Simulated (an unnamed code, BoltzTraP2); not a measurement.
**Strain and the band edges of SnO**

Aim: how do the band edges of SnO move and split under small strains? The cell was relaxed beforehand at this level; its volume lies 8.6 % under that of the starting entry.

Program: the unnamed code. Level of theory: DFT PBEsol, scalar-relativistic, plane waves, PAW. Results are calculated unless marked as measured.

## (1) The starting structure

The structure is orthorhombic, space group Pmn2_1 (No. 31). The conventional cell has a = 3.316 Å, b = 5.705 Å, c = 3.894 Å, α = 90.00°, β = 90.00°, γ = 90.00°. Nearest to Sn lie 3 O at 2.13 to 2.14 Å. O has 3 Sn at 2.13 to 2.14 Å nearest. Farther neighbours and most contacts between anions are not listed.

## (2) Tighter thresholds

The runs that follow take small differences, which need a base closer to rest than an ordinary relaxation gives.

input.yaml

```yaml
crystal:
  lattice:
    - [3.3156087322, 0.0, 0.0]
    - [0.0, 5.7050007941, 0.0]
    - [0.0, 0.0, 3.8941644085]
  atoms:
    - { symbol: Sn, position: [0.0, 0.2337881045, 0.5261742709] }
    - { symbol: Sn, position: [0.5, 0.7662118955, 0.0261742709] }
    - { symbol: O, position: [0.0, 0.8853566271, 0.7238267291] }
    - { symbol: O, position: [0.5, 0.1146433729, 0.2238267291] }
kpoints:
  mp_grid: { grid: [8, 6, 8] }
hamiltonian:
  xc: pbesol
scf:
  occupations: { method: fixed }
output:
  forces: true
  stress: true
  eigenvalues: true
relax:
  adjacent_minimum: "off"
  f_tol: 0.001
  max_steps: 60
  cell: { stress_tol: 0.01 }
```

Started as:

```bash
dft run input.yaml --threads 2 --pin off --max-ram 5120MiB --backend cpu --events-out ev --progress --plain --runs-dir out
```

Numbers of over 12 decimals in the logs are rounded to 6 here.

What it wrote:

```text
Engine: dft, x86_64-unknown-linux-gnu
Pseudopotentials: kind: paw
Pseudopotential: Sn, paw, valence charge 14, recommended cutoff 420 eV (normal), Sn.paw
Pseudopotential: O, paw, valence charge 6, recommended cutoff 420 eV (normal), O.paw
Functional definition: PBEsol
  exchange = pbesol_x
  correlation = pbesol_c
Crystal: 4 atoms, lattice volume = 73.660 Å³
[...]
cell:  # Å, volume = 73.4878 Å³
    - [3.318052, -4.822810343330057e-19, -2.7333110943623605e-18]
    - [-8.298366623083197e-19, 5.715747, 0]
    - [-3.2102590024129654e-18, 0, 3.874887]
  atoms:
    - { symbol: Sn, position: [1.9490431050086015e-19, 0.233643, 0.527100] }
    - { symbol: Sn, position: [0.5, 0.766357, 0.027100] }
    - { symbol: O, position: [-1.4822043050310937e-19, 0.885013, 0.722901] }
    - { symbol: O, position: [0.5, 0.114987, 0.222901] }
[key lines of the parts left out:]
SCF converged after 6 iterations
Free energy (F): -13021.043865 eV
Fermi energy:    8.341764 eV
P = ⅓ Tr σ = -0.0017 GPa (-0.017 kbar)
```

Elapsed: 67 s, on 2 threads of Intel Xeon Platinum 8488C (Sapphire Rapids), shared host; peak memory 0.55 GiB; 2.2 min of CPU time.

The steps of the relaxation:

| step | energy less that of the first step (eV) | largest force component (eV/Å) | pressure (GPa) | volume (Å³) |
| --- | --- | --- | --- | --- |
| 1 | 0.0000 | 0.0009 | 0.00 | 73.66 |
| 2 | -0.0001 | 0.0016 | 0.01 | 73.64 |
| 3 | -0.0003 | 0.0147 | 0.05 | 73.56 |
| 4 | -0.0004 | 0.0574 | -0.24 | 73.43 |
| 5 | -0.0003 | 0.0013 | 0.00 | 73.56 |
| 6 | -0.0003 | 0.0007 | 0.00 | 73.56 |
| 7* | 0.0000 | 0.0006 | -0.01 | 73.56 |
| 8 | -0.0001 | 0.0001 | 0.00 | 73.51 |
| 9* | 0.0000 | 0.0001 | 0.00 | 73.51 |
| 10 | -0.0001 | 0.0000 | 0.00 | 73.49 |
| 11* | 0.0000 | 0.0001 | 0.00 | 73.49 |

Relaxation steps marked * repeat the geometry before them on a plane-wave basis chosen anew for their cell, so energy and pressure can jump there. Relaxation step 4 was tried and not accepted.

The run keeps the 4 symmetry operations that it works with, so distortions that break them were not tested.

```csv
"conventional cell, symmetrised",before,after,change
a (Å),3.316,3.318,+0.1 %
b (Å),5.705,5.716,+0.2 %
c (Å),3.894,3.875,-0.5 %
volume (Å³/atom),18.42,18.37,-0.2 %
```

Final coordinates:

```cif
data_structure
_symmetry_space_group_name_H-M 'P 1'
_symmetry_Int_Tables_number 1
_cell_length_a 3.3181
_cell_length_b 5.7157
_cell_length_c 3.8749
_cell_angle_alpha 90.000
_cell_angle_beta 90.000
_cell_angle_gamma 90.000
_cell_volume 73.49
loop_
_atom_site_label
_atom_site_type_symbol
_atom_site_fract_x
_atom_site_fract_y
_atom_site_fract_z
_atom_site_occupancy
Sn1 Sn 0.00000 0.23364 0.52710 1
Sn2 Sn 0.50000 0.76636 0.02710 1
O3 O 0.00000 0.88501 0.72290 1
O4 O 0.50000 0.11499 0.22290 1
```

This step gave:

```yaml
free_energy: -13021.0439 eV
pressure: -0.001696 GPa
energy_per_atom: -3255.2610 eV
volume_per_atom: 18.37 Å³
vbm_k: 0, 0, 0
cbm_k: 0.375, -0.5, 0
gap_on_the_ground_state_mesh: 1.241 eV
direct_gap_on_the_ground_state_mesh: 1.864 eV
```

The cell shrank by 0.2 % in volume.

## (3) Effective masses

Central differences along 13 directions give the curvature at each extremum. Two step lengths are used, which the caption names.

input.yaml

```yaml
crystal:
  lattice:
    - [3.3180515496, 0.0, 0.0]
    - [0.0, 5.7157465697, 0.0]
    - [0.0, 0.0, 3.8748874468]
  atoms:
    - { symbol: Sn, position: [0.0, 0.2336433438, 0.5271000597] }
    - { symbol: Sn, position: [0.5, 0.7663566562, 0.0271000597] }
    - { symbol: O, position: [0.0, 0.8850126293, 0.7229009403] }
    - { symbol: O, position: [0.5, 0.1149873707, 0.2229009403] }
kpoints:
  mp_grid: { grid: [8, 6, 8] }
hamiltonian:
  xc: pbesol
scf:
  occupations: { method: gaussian, width: 0.01 }
  n_extra_bands: 10
output:
  eigenvalues: true
  eigenstates:
    kpoints:
      - [0.388698816, -0.5, 0.0]
      - [0.39292349, -0.5, 0.0]
      - [0.388698816, -0.492722485, 0.0]
      - [0.388698816, -0.5, 0.00493366]
      - [0.391686112, -0.49485402, 0.0]
      - [0.391686112, -0.50514598, 0.0]
      - [0.391686112, -0.5, 0.003488624]
      - [0.391686112, -0.5, -0.003488624]
      [... 204 more points cut here ...]
checkpoint:
  read: start.run
  write: ck
  compress: false
  write_wavefunctions: false
  write_every: 100000
```

What it wrote:

```text
Warning: checkpoint.read: basis.xc_grid differs: saved 2, current 1 (points along each axis for each point of the dense box; where the key is left out runs that use forces, runs that use the stress, dielectric runs by a finite field, finite-displacement phonons, runs of phonons.displacement_patterns under a GGA or a meta-GGA, phonons by method: dfpt, dielectric runs by the response, runs on support functions, runs on [...]
[...]
--- Band table (eV; the first three rows and the last of 100) ---
  k-point 0: bands = [... 16 lower, 4.5264, 5.6113, 6.0963, 8.3418, 11.5495, 11.6351, 14.6359, 14.6376, ... 6 higher]
  k-point 1: bands = [... 16 lower, 4.6267, 5.5784, 6.3119, 8.1180, 11.4165, 11.6639, 13.9084, 14.6640, ... 6 higher]
  k-point 2: bands = [... 16 lower, 4.8537, 5.4738, 6.6651, 7.5377, 11.0280, 11.7713, 12.9817, 14.6771, ... 6 higher]
  k-point 99: bands = [... 16 lower, 4.4965, 4.4965, 7.8576, 7.8576, 10.7131, 10.7131, 12.5071, 12.5071, ... 6 higher]
[key lines of the parts left out:]
SCF converged after 6 iterations
Free energy (F): -13021.043881 eV
Fermi energy:    8.962166 eV
```

Run time: 18 s. Hardware: 2 threads; peak memory 0.55 GiB; 35 s of CPU time.

Numbers from this step:

```
gap                             : 1.225 eV
least direct gap at the extrema : 1.857 eV
```

Principal masses from central differences at 0.008 and 0.03 1/Å; none where several bands meet, where no mass tensor could be fitted or where the gap at the point is too small for a parabola. Band extrema:

```csv
band,point,k1,k2,k3,valleys in the zone,degeneracy,E - E_VBM (eV),direct gap there (eV),m1 (m_e),m2 (m_e),m3 (m_e),DOS mass of one valley (m_e),conductivity mass (m_e),non-parabolicity (1/eV)
conduction,"(0.39,-0.5,0)",0.3887,-0.5,0,2,1,1.225,1.857,0.165,0.455,0.669,0.369,0.308,-
conduction,"(0,-0.5,0.36)",0,-0.5,0.3607,2,1,1.456,2.556,0.29,0.577,0.851,0.522,0.472,-
valence,Γ,0,0,0,1,1,0,3.208,-,-,-,-,-,-
valence,R,-0.5,-0.5,-0.5,1,2,-0.4842,2.856,-,-,-,-,-,-
```

The refined gap is 1.225 eV, 16 meV under the value on the ground-state mesh, which misses an extremum.

## (4) Strained cell: uniform, +0.5 %

Uniform scaling of the cell gives the volume potentials and the stiffness against it.

The cell differs from the one that the last finished run ended in (a 3.318 → 3.335 Å, b 5.716 → 5.744 Å, c 3.875 → 3.894 Å).

input.yaml

```yaml
crystal:
  lattice:
    - [3.3346418073, 0.0, 0.0]
    - [0.0, 5.7443253026, 0.0]
    - [0.0, 0.0, 3.8942618841]
  atoms:
    - { symbol: Sn, position: [0.0, 0.2336433438, 0.5271000597] }
    - { symbol: Sn, position: [0.5, 0.7663566562, 0.0271000597] }
    - { symbol: O, position: [0.0, 0.8850126293, 0.7229009403] }
    - { symbol: O, position: [0.5, 0.1149873707, 0.2229009403] }
kpoints:
  mp_grid: { grid: [6, 4, 6] }
hamiltonian:
  xc: pbesol
scf:
  occupations: { method: gaussian, width: 0.01 }
  n_extra_bands: 7
output:
  forces: true
  stress: true
  eigenvalues: true
  eigenstates:
    kpoints: [[-0.388698816, 0.5, 0.0], [0.0, 0.5, -0.360723282], [0.0, 0.0, 0.0]]
  write_potential: true
  volumetric_format: npy
relax:
  adjacent_minimum: "off"
  f_tol: 0.002
  max_steps: 30
```

What it wrote:

```text
[...]
--- Relaxed structure (5 steps of the walk, 5 accepted, 0 SCFs on fresh bases) ---
  F+E_penalty+E_count = -13021.04340628 eV   max|allowed force component| = 9.832e-4 eV/Å
  atoms:
    - { symbol: Sn, position: [0, 0.231826, 0.525146] }
    - { symbol: Sn, position: [0.5, 0.768174, 0.025146] }
    - { symbol: O, position: [0, 0.886425, 0.724855] }
    - { symbol: O, position: [0.5, 0.113575, 0.224855] }
[key lines of the parts left out:]
SCF converged after 6 iterations
Free energy (F): -13021.043406 eV
Fermi energy:    8.896171 eV
P = ⅓ Tr σ = -0.3483 GPa (-3.483 kbar)
```

The job ended after 15 s (2 threads; peak memory 0.44 GiB; 29 s of CPU time).

Step by step:

```
step  energy less that of the first step (eV)  largest force component (eV/Å)
   1                                   0.0000                          0.2097
   2                                  -0.0022                          0.0690
   3                                  -0.0030                          0.0262
   4                                  -0.0033                          0.0075
   5                                  -0.0033                          0.0010
```

Forces are held to the 4 operations that the run works with; a distortion that breaks them can't arise in this run.

The atoms that moved most (Å):

```csv
atom,dx,dy,dz,length
Sn1,0.000,-0.010,-0.008,0.013
Sn2,0.000,0.010,-0.008,0.013
O3,0.000,0.008,0.008,0.011
O4,0.000,-0.008,0.008,0.011
```

The relaxed structure:

```
Sn O
1.0
     3.33464    0.00000    0.00000
     0.00000    5.74433    0.00000
     0.00000    0.00000    3.89426
Sn O
2 2
Direct
  0.00000 0.23183 0.52515
  0.50000 0.76817 0.02515
  0.00000 0.88643 0.72485
  0.50000 0.11357 0.22485
```

A gap read on the k-mesh alone can miss the band edges.

From the run's Fermi level; bands 1 to 20 are filled. Levels at the listed points:

| k1 | k2 | k3 | band 18 (eV) | band 19 (eV) | band 20 (eV) | band 21 (eV) | band 22 (eV) | band 23 (eV) |
| --- | --- | --- | --- | --- | --- | --- | --- | --- |
| -0.3887 | 0.5 | 0 | -3.332 | -2.165 | -1.41 | 0.5144 | 2.521 | 4.693 |
| 0 | 0.5 | -0.3607 | -3.808 | -2.405 | -1.873 | 0.7162 | 1.882 | 4.54 |
| 0 | 0 | 0 | -3.495 | -2.967 | -0.7501 | 2.418 | 2.488 | 5.468 |

The pressure is -0.35 GPa.

## (5) Strained cell: uniform, -0.5 %

The opposite sign, so that central differences cancel the even orders.

The cell differs from the one that the last finished run ended in (a 3.335 → 3.301 Å, b 5.744 → 5.687 Å, c 3.894 → 3.856 Å).

input.yaml, as its differences from that of step 4:

```diff
@@ -2,5 +2,5 @@
   lattice:
-    - [3.3346418073, 0.0, 0.0]
-    - [0.0, 5.7443253026, 0.0]
-    - [0.0, 0.0, 3.8942618841]
+    - [3.3014612918, 0.0, 0.0]
+    - [0.0, 5.6871678369, 0.0]
+    - [0.0, 0.0, 3.8555130096]
   atoms:
```

What it wrote:

```text
[...]
Crystal: 4 atoms, lattice volume = 72.391 Å³
Basis set: ecut = 420 eV, 1417 PW (Γ), exchange–correlation on 48×80×54 points (8 copies of the dense FFT grid, shifted against one another)
Bands: 27, of which v1, the nominal top of the filled ones, is band 20 counted from 1 (19 counted from 0)
Symmetry: 4 space group operations
[...]
--- Relaxed structure (6 steps of the walk, 6 accepted, 0 SCFs on fresh bases) ---
  F+E_penalty+E_count = -13021.04336076 eV   max|allowed force component| = 7.212e-5 eV/Å
  atoms:
    - { symbol: Sn, position: [0, 0.235330, 0.529304] }
    - { symbol: Sn, position: [0.5, 0.764670, 0.029304] }
    - { symbol: O, position: [0, 0.883463, 0.720697] }
    - { symbol: O, position: [0.5, 0.116537, 0.220697] }
[key lines of the parts left out:]
SCF converged after 6 iterations
Free energy (F): -13021.043361 eV
Fermi energy:    9.255398 eV
P = ⅓ Tr σ = 0.3723 GPa (3.723 kbar)
```

It took 18 s on 2 threads; peak memory 0.49 GiB; 36 s of CPU time.

The steps of the relaxation:

```
step  energy less that of the first step (eV)  largest force component (eV/Å)
   1                                   0.0000                          0.2139
   2                                  -0.0024                          0.0607
   3                                  -0.0031                          0.0248
   4                                  -0.0034                          0.0090
   5                                  -0.0034                          0.0063
   6                                  -0.0034                          0.0001
```

The run keeps the 4 symmetry operations that it works with, so distortions that break them were not tested.

The atoms that moved most (Å):

```csv
atom,dx,dy,dz,length
Sn2,0.000,-0.010,0.008,0.013
Sn1,0.000,0.010,0.008,0.013
O4,0.000,0.009,-0.008,0.012
O3,0.000,-0.009,-0.008,0.012
```

The relaxed structure:

```xyz
4
Lattice="3.3015 0.0000 0.0000 0.0000 5.6872 0.0000 0.0000 0.0000 3.8555" Properties=species:S:1:pos:R:3 pbc="T T T"
Sn    0.0000    1.3384    2.0407
Sn    1.6507    4.3488    0.1130
O     0.0000    5.0244    2.7787
O     1.6507    0.6628    0.8509
```

From the run's Fermi level; bands 1 to 20 are filled. Levels at the listed points:

```
     k1   k2       k3  band 18 (eV)  band 19 (eV)  band 20 (eV)  band 21 (eV)  band 22 (eV)  band 23 (eV)
-0.3887  0.5        0        -3.318        -2.167        -1.315        0.4705         2.624         4.692
      0  0.5  -0.3607        -3.729        -2.417        -1.789         0.733         2.015         4.668
      0    0        0         -3.43        -2.991       -0.7167         2.533         2.641         5.619
```

The pressure is 0.37 GPa.

First to last step the energy falls by 0.003 eV; the largest move, 0.013 Å, is that of Sn2 and 1 other atom alike.

## (6) Strained cell: along x, +0.5 %

A stretch along x gives the potentials and stresses for that axis.

The cell differs from the one that the last finished run ended in (a 3.301 → 3.335 Å, b 5.687 → 5.716 Å, c 3.856 → 3.875 Å).

input.yaml, as its differences from that of step 5:

```diff
@@ -2,5 +2,5 @@
   lattice:
-    - [3.3014612918, 0.0, 0.0]
-    - [0.0, 5.6871678369, 0.0]
-    - [0.0, 0.0, 3.8555130096]
+    - [3.3346418073, 0.0, 0.0]
+    - [0.0, 5.7157465697, 0.0]
+    - [0.0, 0.0, 3.8748874468]
   atoms:
```

What it wrote:

```text
[...]
Crystal: 4 atoms, lattice volume = 73.855 Å³
Basis set: ecut = 420 eV, 1457 PW (Γ), exchange–correlation on 48×80×54 points (8 copies of the dense FFT grid, shifted against one another)
Bands: 27, of which v1, the nominal top of the filled ones, is band 20 counted from 1 (19 counted from 0)
Symmetry: 4 space group operations
[...]
--- Relaxed structure (5 steps of the walk, 5 accepted, 0 SCFs on fresh bases) ---
  F+E_penalty+E_count = -13021.04396444 eV   max|allowed force component| = 1.323e-4 eV/Å
  atoms:
    - { symbol: Sn, position: [0.0, 0.233243, 0.526128] }
    - { symbol: Sn, position: [0.5, 0.766757, 0.026128] }
    - { symbol: O, position: [0.0, 0.885335, 0.723873] }
    - { symbol: O, position: [0.5, 0.114665, 0.223873] }
[key lines of the parts left out:]
SCF converged after 6 iterations
Free energy (F): -13021.043964 eV
Fermi energy:    9.024980 eV
P = ⅓ Tr σ = -0.2062 GPa (-2.062 kbar)
```

Wall time 15 s (2 threads); peak memory 0.46 GiB.

Hardly anything moved in the relaxation; the energy changed by under 0.2 meV an atom.

From the run's Fermi level; bands 1 to 20 are filled. Levels at the listed points:

| k1 | k2 | k3 | band 18 (eV) | band 19 (eV) | band 20 (eV) | band 21 (eV) | band 22 (eV) | band 23 (eV) |
| --- | --- | --- | --- | --- | --- | --- | --- | --- |
| -0.3887 | 0.5 | 0 | -3.331 | -2.179 | -1.394 | 0.5004 | 2.55 | 4.71 |
| 0 | 0.5 | -0.3607 | -3.804 | -2.406 | -1.848 | 0.7022 | 1.924 | 4.553 |
| 0 | 0 | 0 | -3.493 | -2.973 | -0.7317 | 2.452 | 2.523 | 5.529 |

## (7) Strained cell: along x, -0.5 %

The same strain reversed: the difference of the two runs gives the linear term.

The cell differs from the one that the last finished run ended in (a 3.335 → 3.301 Å).

input.yaml, as its differences from that of step 6:

```diff
@@ -2,3 +2,3 @@
   lattice:
-    - [3.3346418073, 0.0, 0.0]
+    - [3.3014612918, 0.0, 0.0]
     - [0.0, 5.7157465697, 0.0]
```

What it wrote:

```text
[...]
Crystal: 4 atoms, lattice volume = 73.120 Å³
Basis set: ecut = 420 eV, 1425 PW (Γ), exchange–correlation on 48×80×54 points (8 copies of the dense FFT grid, shifted against one another)
Bands: 27, of which v1, the nominal top of the filled ones, is band 20 counted from 1 (19 counted from 0)
Symmetry: 4 space group operations
[...]
--- Relaxed structure (4 steps of the walk, 4 accepted, 0 SCFs on fresh bases) ---
  F+E_penalty+E_count = -13021.04424131 eV   max|allowed force component| = 1.381e-3 eV/Å
  atoms:
    - { symbol: Sn, position: [0.0, 0.233940, 0.528216] }
    - { symbol: Sn, position: [0.5, 0.766060, 0.028216] }
    - { symbol: O, position: [0.0, 0.884546, 0.721785] }
    - { symbol: O, position: [0.5, 0.115454, 0.221785] }
[key lines of the parts left out:]
SCF converged after 6 iterations
Free energy (F): -13021.044241 eV
Fermi energy:    9.129647 eV
P = ⅓ Tr σ = 0.2052 GPa (2.052 kbar)
```

Run time: 13 s. Hardware: 2 threads; peak memory 0.49 GiB.

Relaxation path:

```csv
step,energy less that of the first step (eV),largest force component (eV/Å)
1,0.0000,0.0520
2,-0.0002,0.0208
3,-0.0003,0.0106
4,-0.0004,0.0014
```

The run keeps the 4 symmetry operations that it works with, so distortions that break them were not tested.

Final coordinates:

```xyz
4
Lattice="3.3015 0.0000 0.0000 0.0000 5.7157 0.0000 0.0000 0.0000 3.8749" Properties=species:S:1:pos:R:3 pbc="T T T"
Sn    0.0000    1.3371    2.0468
Sn    1.6507    4.3786    0.1093
O     0.0000    5.0558    2.7968
O     1.6507    0.6599    0.8594
```

From the run's Fermi level; bands 1 to 20 are filled. Levels at the listed points:

```
     k1   k2       k3  band 18 (eV)  band 19 (eV)  band 20 (eV)  band 21 (eV)  band 22 (eV)  band 23 (eV)
-0.3887  0.5        0        -3.325         -2.16        -1.337        0.4784         2.586          4.67
      0  0.5  -0.3607         -3.74        -2.423        -1.821        0.7392         1.964         4.647
      0    0        0        -3.438         -2.99       -0.7416         2.492         2.596         5.586
```

First to last step the energy falls by 0.000 eV; the largest move, 0.005 Å, is that of O4 and 1 other atom alike.

(Part 1 of 2 ends here.)

[Launcher and loader lines and one remark on files are left out of these logs.]

[Logs are printed without paths, hosts, clocks, repeated set-up lines and the standing remarks that a program may print on its own settings, such as how far it seeks lower states.]

[Hosts, paths, dates, database ids (printed as entryN), source tags and the programs' standing remarks are cut or masked in the printed files.]
